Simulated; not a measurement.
**EuZn2Sb2: the Hubbard U worked by hand**

What arithmetic lies between the response of the shell of EuZn2Sb2 and its U?

Program: an electronic-structure code. Level of theory: PBE, U by linear response; plane waves, U on orthogonalised atomic orbitals unless named otherwise, collinear spin, no spin–orbit coupling. Results are calculated unless marked as measured.

### 1. Set-up

Symmetry: P-3m1, No. 164, trigonal system. The conventional cell has a = 4.511 Å, b = 4.511 Å, c = 7.523 Å, α = 90.00°, β = 90.00°, γ = 120.00°. Eu has 6 Sb at 3.29 Å nearest. Nearest to Zn lie 4 Sb at 2.70 to 2.79 Å. Nearest to Sb lie 4 Zn at 2.70 to 2.79 Å and 3 Eu at 3.29 Å. Farther neighbours are not listed.

The cell comes from a database of computed structures, and need not be the one that the compound takes in experiment.

### 2. The response run

File input.yaml:

```yaml
crystal:
  lattice:
    - [4.510865259, 0.0, 0.0]
    - [-2.25543263, 3.906523907, 0.0]
    - [0.0, 0.0, 7.52254615]
  atoms:
    - { symbol: Eu, position: [0.0, 0.0, 0.0], spin: 7.6 }
    - { symbol: Zn, position: [0.666666667, 0.333333333, 0.36150299] }
    - { symbol: Zn, position: [0.333333333, 0.666666667, 0.63849701] }
    - { symbol: Sb, position: [0.666666667, 0.333333333, 0.73257433] }
    - { symbol: Sb, position: [0.333333333, 0.666666667, 0.26742567] }
magnetization:
  spin_polarized: true
kpoints:
  mp_grid: { grid: [8, 8, 4] }
hamiltonian:
  xc: pbe
  hubbard:
    sites: [{ species: Eu, l: f, u_eff: linear-response }]
    projectors: ortho-atomic
    lr: { qmesh: [2, 2, 1] }
scf:
  occupations: { method: fermi_dirac, width: 0.1 }
output:
  eigenvalues: true
```

The run is started by

```
dft run input.yaml --threads 4 --pin off --max-ram 8192MiB --backend cpu --events-out ev --progress --plain --runs-dir out
```

Numbers of over 12 decimals in the logs are rounded to 6 here.

Output:

```text
Engine: dft, aarch64-unknown-linux-gnu
Pseudopotentials: kind: paw
Pseudopotential: Eu, paw, valence charge 17, recommended cutoff 420 eV (normal), Eu.paw
Pseudopotential: Zn, paw, valence charge 12, recommended cutoff 420 eV (normal), Zn.paw
Pseudopotential: Sb, paw, valence charge 15, recommended cutoff 420 eV (normal), Sb.paw
Functional definition: PBE
  parameter kappa = 0.804
[...]
k-point 0 ↑: bands = [... 32 lower, 7.0269, 7.0839, 8.2070, 8.2070, 9.3576, 9.8915, 9.8915, 10.0656, ... 8 higher]
  k-point 1 ↑: bands = [... 32 lower, 7.0276, 7.0839, 8.3764, 8.3764, 8.6694, 9.3824, 9.4969, 9.4969, ... 8 higher]
  k-point 2 ↑: bands = [... 32 lower, 7.0838, 7.2415, 7.4513, 8.7439, 8.7439, 8.9656, 8.9656, 9.3825, ... 8 higher]
  k-point 34 ↓: bands = [... 32 lower, 11.1921, 11.4154, 12.9147, 13.4134, 13.8137, 14.2529, 14.7119, 14.9405, ... 8 higher]
Occupation matrices written to <dir>
[key lines of the parts left out:]
SCF converged after 19 iterations
Magnetization: 6.9998 μB (38.9999 up, 32.0001 down)
Free energy (F): -28375.672693 eV
Fermi energy:    9.646894 eV
```

It took 1.9 min on 4 threads of Arm Neoverse V2, shared host; peak memory 2 GiB; 7.4 min of CPU time.

The cell holds one Eu shell, so at each wavevector the bare response χ₀ and the screened one χ are single numbers (electrons per eV of shift):

| q (fractions) | weight | χ₀ | χ |
| --- | --- | --- | --- |
| 0 0 0 | 0.25 | -0.3701 | -0.1055 |
| 0 -0.5 0 | 0.75 | -0.8978 | -0.1201 |

### 3. U from the wavevectors

In the supercell that the mesh stands for, the matrices χ₀ and χ are diagonal in q. The on-site element of χ₀⁻¹ − χ⁻¹ is then the weighted mean of 1/χ₀(q) − 1/χ(q):

| q | 1/χ₀ | 1/χ | difference (eV) | × weight |
| --- | --- | --- | --- | --- |
| 0 0 0 | -2.702 | -9.479 | 6.777 | 1.694 |
| 0 -0.5 0 | -1.114 | -8.326 | 7.213 | 5.409 |

The sum is U = 7.10 eV.

### 4. What came out

- U by hand: 7.10 eV
- the program's plain matrix element: 7.11 eV
- the U that it reports: 7.22 eV

In words: The hand sum gives 7.10 eV against the program's plain element of 7.11 eV; it reports 7.22 eV, after a correction for the finite mesh. The point q = 0 alone, where all images are shifted together, would give 6.78 eV. Inverting the averaged responses instead, 1/⟨χ₀⟩ − 1/⟨χ⟩ = 7.28 eV, leaves out how a shift on one site moves its neighbours. U belongs to the state on which the response was measured and to the projectors (ortho-atomic); the state printed in the log is the closing SCF at the computed U.

[Logs and program files are shortened in this print: banners, set-up blocks, solver, clock and traceback lines can be left out without a mark of their own.]

[Logs are printed without paths, hosts, clocks, repeated set-up lines and the standing remarks that a program may print on its own settings, such as how far it seeks lower states.]

[Hosts, paths, dates, database ids (printed as entryN), source tags and the programs' standing remarks are cut or masked in the printed files.]

[Where a cell is said to come from a database of computed structures, the database is the Materials Project.]
